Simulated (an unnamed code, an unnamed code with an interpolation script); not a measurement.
# Settings in Wannier-interpolated G0W0: K2PdBr4 (P4/mmm)

Wanted: errors and cost of interpolated bands of K2PdBr4 (P4/mmm) under coarser or faulty settings.

Method: maximally localised Wannier functions, LDA, plane waves, PAW; PAW set soft_1, in the unnamed code.

Most raw output is cut from this account.

**1. The starting structure**

The structure is tetragonal, space group P4/mmm (No. 123). The conventional cell has a = 7.409 Å, b = 7.409 Å, c = 4.309 Å, α = 90.00°, β = 90.00°, γ = 90.00°. K has 8 Br at 3.40 Å nearest. Pd has 4 Br at 2.44 Å nearest. Br has 1 Pd at 2.44 Å and 4 K at 3.40 Å nearest. Farther neighbours and most contacts between anions are not listed.

The cell and positions come from the Crystallography Open Database and are kept as given unless a step says otherwise.

**2. Wannier model on 4×4×8**

Localised functions give a small Hamiltonian that interpolates between mesh points at no cost.

File input.yaml:

```yaml
crystal:
  lattice:
    - [7.409, 0.0, 0.0]
    - [0.0, 7.409, 0.0]
    - [0.0, 0.0, 4.309]
  atoms:
    - { symbol: K, position: [0.5, 0.0, 0.5] }
    - { symbol: K, position: [0.0, 0.5, 0.5] }
    - { symbol: Pd, position: [0.0, 0.0, 0.0] }
    - { symbol: Br, position: [0.23323, 0.23323, 0.0] }
    - { symbol: Br, position: [0.76677, 0.23323, 0.0] }
    - { symbol: Br, position: [0.76677, 0.76677, 0.0] }
    - { symbol: Br, position: [0.23323, 0.76677, 0.0] }
kpoints:
  mp_grid: { grid: [2, 2, 4] }
hamiltonian:
  xc: lda
  pseudopotentials: { kind: paw, paw: { folder: soft_1 }, xc_functional: pbe }
scf:
  occupations: { method: fixed }
  n_extra_bands: 125
output:
  wannier:
    kmesh: [4, 4, 8]
    projections: [{ species: Br, l: p, shell: 4 }, { species: Pd, l: d, shell: 4 }]
    minimise: true
    write_hr: true
    seedname: w
    conv_tol: 1.0e-06
    max_iter: 20000
    stability_check: false
    disentanglement:
      window: [-2.0, 6.99]
      frozen_window: [-2.0, 3.99]
      conv_tol: 1.0e-08
```

On the command line:

```bash
> dft run input.yaml --threads 8 --pin off --max-ram 18432MiB --backend cpu --events-out ev --progress --plain --runs-dir out
```

Run time: 17 s. Hardware: 8 threads of Intel Xeon at 2.60GHz (Ice Lake), shared host; peak memory 2.2 GiB.

Numbers from this step:

```yaml
gauge_invariant_spread: 25.47 Å²
diagonal_spread: 6.92e-5 Å²
off_diagonal_spread: 0.4609 Å²
total_spread: 25.94 Å²
least_projectability: 0.8127
localisation_steps: 23
disentanglement_steps: 14
r_m_s_interpolation_error: 1.80e-4 eV
r_m_s_error_near_the_gap: 2.23e-4 eV
```

Near the gap the model misses directly solved bands by 0.2 meV r.m.s. and by 2 meV at most in the window tested. This tests the starting bands, not the corrections carried with them.

**3. Wannier model on 2×2×4**

Edit input.yaml of step 2 so:

```diff
@@ -23,3 +23,3 @@
   wannier:
-    kmesh: [4, 4, 8]
+    kmesh: [2, 2, 4]
     projections: [{ species: Br, l: p, shell: 4 }, { species: Pd, l: d, shell: 4 }]
```

The job ended after 6.7 s (8 threads; peak memory 1.7 GiB; 47 s of CPU time).

Numbers from this step:

```yaml
gauge_invariant_spread: 23.99 Å²
diagonal_spread: 8.40e-5 Å²
off_diagonal_spread: 0.4996 Å²
total_spread: 24.49 Å²
least_projectability: 0.8127
localisation_steps: 14
disentanglement_steps: 3
r_m_s_interpolation_error: 0.004614 eV
r_m_s_error_near_the_gap: 0.005559 eV
```

Near the gap the model misses directly solved bands by 5.6 meV r.m.s. and by 36 meV at most in the window tested. This tests the starting bands, not the corrections carried with them.

Frozen up to 1.58 eV; above it the model need not follow the bands. The electronic bands at the labelled points (eV, zero at the valence-band top; v1 is the highest filled band, c1 the lowest empty one):

| point | v4 | v3 | v2 | v1 | c1 |
| --- | --- | --- | --- | --- | --- |
| Γ | -0.87 | -0.47 | -0.08 | -0.08 | 2.06 |
| halfway | -0.71 | -0.62 | -0.10 | -0.04 | 1.88 |
| X | -0.84 | -0.65 | -0.11 | 0.00 | 1.70 |
| halfway | -0.82 | -0.40 | -0.07 | -0.01 | 1.40 |
| M | -0.81 | -0.29 | -0.03 | -0.03 | 1.08 |
| halfway | -0.78 | -0.48 | -0.05 | -0.05 | 1.64 |
| Γ | -0.87 | -0.47 | -0.08 | -0.08 | 2.06 |
| halfway | -0.54 | -0.40 | -0.24 | -0.24 | 2.09 |
| Z | -0.37 | -0.37 | -0.34 | -0.22 | 2.11 |
| halfway | -0.54 | -0.43 | -0.35 | -0.19 | 1.94 |
| R | -0.56 | -0.50 | -0.34 | -0.16 | 1.78 |
| halfway | -0.47 | -0.42 | -0.39 | -0.15 | 1.52 |
| A | -0.45 | -0.45 | -0.36 | -0.14 | 1.25 |
| halfway | -0.48 | -0.41 | -0.41 | -0.17 | 1.73 |
| Z | -0.37 | -0.37 | -0.34 | -0.22 | 2.11 |
| jump to X | -0.84 | -0.65 | -0.11 | 0.00 | 1.70 |
| halfway | -0.63 | -0.46 | -0.33 | -0.19 | 1.74 |
| R | -0.56 | -0.50 | -0.34 | -0.16 | 1.78 |
| jump to M | -0.81 | -0.29 | -0.03 | -0.03 | 1.08 |
| halfway | -0.46 | -0.32 | -0.28 | -0.28 | 1.16 |
| A | -0.45 | -0.45 | -0.36 | -0.14 | 1.25 |

The same for Kohn-Sham, solved directly:

| point | v4 | v3 | v2 | v1 | c1 |
| --- | --- | --- | --- | --- | --- |
| Γ | -0.87 | -0.47 | -0.08 | -0.08 | 2.06 |
| X | -0.84 | -0.65 | -0.11 | 0.00 | 1.70 |
| M | -0.81 | -0.29 | -0.03 | -0.03 | 1.08 |
| Γ | -0.87 | -0.47 | -0.08 | -0.08 | 2.06 |
| Z | -0.37 | -0.37 | -0.34 | -0.22 | 2.11 |
| R | -0.56 | -0.50 | -0.34 | -0.16 | 1.78 |
| A | -0.45 | -0.45 | -0.36 | -0.14 | 1.25 |
| Z | -0.37 | -0.37 | -0.34 | -0.22 | 2.11 |
| X | -0.84 | -0.65 | -0.11 | 0.00 | 1.70 |
| R | -0.56 | -0.50 | -0.34 | -0.16 | 1.78 |
| M | -0.81 | -0.29 | -0.03 | -0.03 | 1.08 |
| A | -0.45 | -0.45 | -0.36 | -0.14 | 1.25 |

**4. A faulty Wannier input**

Edit input.yaml of step 3 so:

```diff
@@ -31,5 +31,2 @@
     stability_check: false
-    disentanglement:
-      window: [-2.0, 6.99]
-      frozen_window: [-2.0, 3.99]
-      conv_tol: 1.0e-08
+    disentanglement: { window: [-2.0, 6.99] }
```

Run time: 6.7 s. Hardware: 8 threads; peak memory 1.8 GiB; 47 s of CPU time.

This step gave:

```
gauge-invariant spread     : 23.96 Å²
diagonal spread            : 1.26e-4 Å²
off-diagonal spread        : 0.4854 Å²
total spread               : 24.44 Å²
least projectability       : 0.8127
localisation steps         : 14
disentanglement steps      : 22
r.m.s. interpolation error : 0.005168 eV
r.m.s. error near the gap  : 0.005666 eV
```

No frozen window. Electronic bands along the path, in eV, zero at the valence-band top; v1 is the highest filled band, c1 the lowest empty one:

| point | v4 | v3 | v2 | v1 | c1 |
| --- | --- | --- | --- | --- | --- |
| Γ | -0.86 | -0.47 | -0.08 | -0.08 | 2.06 |
| halfway | -0.71 | -0.62 | -0.10 | -0.04 | 1.88 |
| X | -0.84 | -0.65 | -0.11 | 0.00 | 1.70 |
| halfway | -0.82 | -0.40 | -0.07 | -0.01 | 1.40 |
| M | -0.81 | -0.29 | -0.03 | -0.03 | 1.08 |
| halfway | -0.78 | -0.48 | -0.05 | -0.05 | 1.64 |
| Γ | -0.86 | -0.47 | -0.08 | -0.08 | 2.06 |
| halfway | -0.54 | -0.40 | -0.24 | -0.24 | 2.09 |
| Z | -0.37 | -0.37 | -0.34 | -0.22 | 2.11 |
| halfway | -0.54 | -0.43 | -0.35 | -0.19 | 1.94 |
| R | -0.56 | -0.50 | -0.34 | -0.16 | 1.78 |
| halfway | -0.47 | -0.42 | -0.39 | -0.15 | 1.52 |
| A | -0.45 | -0.45 | -0.36 | -0.14 | 1.25 |
| halfway | -0.48 | -0.41 | -0.41 | -0.17 | 1.73 |
| Z | -0.37 | -0.37 | -0.34 | -0.22 | 2.11 |
| jump to X | -0.84 | -0.65 | -0.11 | 0.00 | 1.70 |
| halfway | -0.63 | -0.46 | -0.33 | -0.19 | 1.74 |
| R | -0.56 | -0.50 | -0.34 | -0.16 | 1.78 |
| jump to M | -0.81 | -0.29 | -0.03 | -0.03 | 1.08 |
| halfway | -0.46 | -0.32 | -0.28 | -0.28 | 1.16 |
| A | -0.45 | -0.45 | -0.36 | -0.14 | 1.25 |

The same for Kohn-Sham, solved directly:

(Unchanged from step 3.)

The fault put into this input: nothing frozen.

**5. G0W0: 2×2×4 mesh, 796 empty bands, screening to 130 eV, PAW set soft_1 files**

Now the one-shot GW correction: screening in the RPA, then the self-energy of the levels asked for.

This step: G0W0 on LDA, plane waves, PAW; PAW set soft_1.

input.yaml, the sections that differ from step 4:

```yaml
scf:
  occupations: { method: fixed }
gw:
  n_empty_bands: 796
  ecut_chi: 130.0
  qp_bands: [v16, c1]
  screening: { model: contour_deformation }
# crystal, kpoints, hamiltonian: as in step 4
# output: removed
```

Elapsed: 4 min, on 8 threads; peak memory 8.7 GiB; 29 min of CPU time.

The G0W0 gap on the mesh is 3.143 eV.

**6. G0W0: 2×2×4 mesh, 370 empty bands, screening to 78 eV, PAW set soft_1 files**

Edit input.yaml of step 5 so:

```diff
@@ -21,4 +21,4 @@
 gw:
-  n_empty_bands: 796
-  ecut_chi: 130.0
+  n_empty_bands: 370
+  ecut_chi: 78
   qp_bands: [v16, c1]
```

Wall time 48 s (8 threads); peak memory 3.2 GiB.

The G0W0 gap on the mesh is 3.129 eV.

**7. G0W0: 2×2×4 mesh, 796 empty bands, screening to 130 eV, plasmon pole, PAW set soft_1 files**

Edit input.yaml of step 6 so:

```diff
@@ -21,5 +21,5 @@
 gw:
-  n_empty_bands: 370
-  ecut_chi: 78
+  n_empty_bands: 796
+  ecut_chi: 130.0
   qp_bands: [v16, c1]
-  screening: { model: contour_deformation }
+  screening: { model: godby_needs }
```

The job ended after 9.2 min (8 threads; peak memory 8.9 GiB; 70 min of CPU time).

The G0W0 gap on the mesh is 3.227 eV.

**8. Interpolated results**

Times are wall times on 8 threads of Intel Xeon at 2.60GHz (Ice Lake), shared host, good to a factor of about two.

| GW mesh | empty bands | cutoff (eV) | frequency | gap on mesh (eV) | gap over zone (eV) | direct gap (eV) | valence width (eV) | GW time |
| --- | --- | --- | --- | --- | --- | --- | --- | --- |
| 2×2×4 | 796 | 130 | contour deformation | 3.143 | 3.143 | 3.186 | 4.095 | 4 min |
| 2×2×4 | 370 | 78 | contour deformation | 3.129 | 3.129 | 3.161 | 4.143 | 48 s |
| 2×2×4 | 796 | 130 | plasmon pole | 3.227 | 3.227 | 3.293 | 4.405 | 9.2 min |

**9. Summary of results**

| Property | Result |
| --- | --- |
| 2×2×4 mesh, 796 empty bands, screening to 130 eV, PAW set soft_1 files | 3.14 eV |
| 2×2×4 mesh, 370 empty bands, screening to 78 eV, PAW set soft_1 files | 3.13 eV |
| 2×2×4 mesh, 796 empty bands, screening to 130 eV, plasmon pole, PAW set soft_1 files | 3.23 eV |

What this shows: The largest change, +0.08 eV in the gap over the zone, comes with 2×2×4 mesh, 796 empty bands, screening to 130 eV, plasmon pole, PAW set soft_1 files. The first run is a reference, not a converged one, and where a row moves several settings no single cause can be named. Coarser Wannier mesh (2×2×4): the miss near the gap goes from under 1 (the model on 4×4×8) to 6 meV and the total spread from 25.9 to 24.5 Å². Nothing frozen (2×2×4): the miss near the gap goes from 6 (the model on 2×2×4) to 6 meV and the total spread from 24.5 to 24.4 Å². With 2×2×4 mesh, 370 empty bands, screening to 78 eV, PAW set soft_1 files the gap over the zone moves by −0.01 eV and that on the mesh by −0.01 eV. With 2×2×4 mesh, 796 empty bands, screening to 130 eV, plasmon pole, PAW set soft_1 files the gap over the zone moves by +0.08 eV and that on the mesh by +0.08 eV. Gaps over the zone and on the mesh differ where an edge lies off the mesh, or where a GW run starts from another density: the starting gap over the zone is 1.081 eV, on the GW meshes it is 1.081 eV. The 2×2×4 mesh is coarse for this cell (its supercell is 15 Å along the shortest edge). The RPA ε∞ on it, from the LDA start, is 2.50 and 3.29; such meshes misread the long-range screening, most where the gap is narrow. The runs have no spin polarisation. For a closed low-spin shell that is the natural state; where a d or f shell is open it is a constraint, and the gap is then not the crystal's own. With d states at the gap, one-shot GW leans hard on its start. The many-body steps are scalar-relativistic: spin-orbit coupling is not in them.

[Paths, hosts, dates, memory and timing lines, banners, echoed tables and standing remarks are left out of the program output.]

[Logs are printed without paths, hosts, clocks, repeated set-up lines and the standing remarks that a program may print on its own settings, such as how far it seeks lower states.]

[Runs of the session that timed out or met a known fault of the program may be left out.]

[Hosts, paths, dates, database ids (printed as entryN), source tags and the programs' standing remarks are cut or masked in the printed files.]
